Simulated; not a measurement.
In doubt: one-shot GW on d or f shells is unsure, so the values of those runs are not to be relied on; masses and optical values from hybrid runs of this build are listed as unsure (in some of the runs), which bears on the screening that GW takes from such a start.

Two G0W0 runs on Cu2O (Cuprite).

The database entry behind the starting cell differs from later determinations by our own check (0.1 to 0.3 % short, probably kX units), so it need not match the best structure at ambient conditions.

```yaml
crystal:
  lattice:
    - [4.26000, 0.00000, 0.00000]
    - [0.00000, 4.26000, 0.00000]
    - [0.00000, 0.00000, 4.26000]
  atoms:
    - { symbol: Cu, position: [0.25000, 0.25000, 0.25000] }
    - { symbol: Cu, position: [0.25000, 0.75000, 0.75000] }
    - { symbol: Cu, position: [0.75000, 0.75000, 0.25000] }
    - { symbol: Cu, position: [0.75000, 0.25000, 0.75000] }
    - { symbol: O, position: [0.00000, 0.00000, 0.00000] }
    - { symbol: O, position: [0.50000, 0.50000, 0.50000] }
```

The cell and positions come from the Crystallography Open Database and are kept as given unless a step says otherwise.

The first (start PBE, 4×4×4 mesh, 459 empty bands, screening to 190 eV, hard PAW files; 1 × NVIDIA H100 80GB HBM3 (shared by 3 runs) with 4 threads of AMD EPYC 7R13 (Zen 3), shared host) gave, on its mesh: starting gap 0.54 eV, G0W0 gap 1.34 eV, RPA ε∞ (mean) 11.32, 22 s.

The second gave: starting gap 2.01 eV, G0W0 gap 1.89 eV, RPA ε∞ (mean) 5.74, 67 s.

Question: What was changed in the input? Choose among start, files, mesh, bands and cutoff, frequency model or another key.

Changed: start from PBE to HSE06. A jump of this size in the start, with ε∞ moving the other way, marks another functional. Other changes could give like numbers; this is the one that was made.

Limits: not at the basis limit; d shell near the gap, gap tends to lie low; coarse k mesh.

[Paths, hosts, dates, memory and timing lines, banners, echoed tables and standing remarks are left out of the program output.]

[Logs are printed without paths, hosts, clocks, repeated set-up lines and the standing remarks that a program may print on its own settings, such as how far it seeks lower states.]

[Runs of the session that timed out or met a known fault of the program may be left out.]

[Cells called generated may have been cut or substituted from an entry of the Crystallography Open Database or the Materials Project.]

[Hosts, paths, dates, database ids (printed as entryN), source tags and the programs' standing remarks are cut or masked in the printed files.]
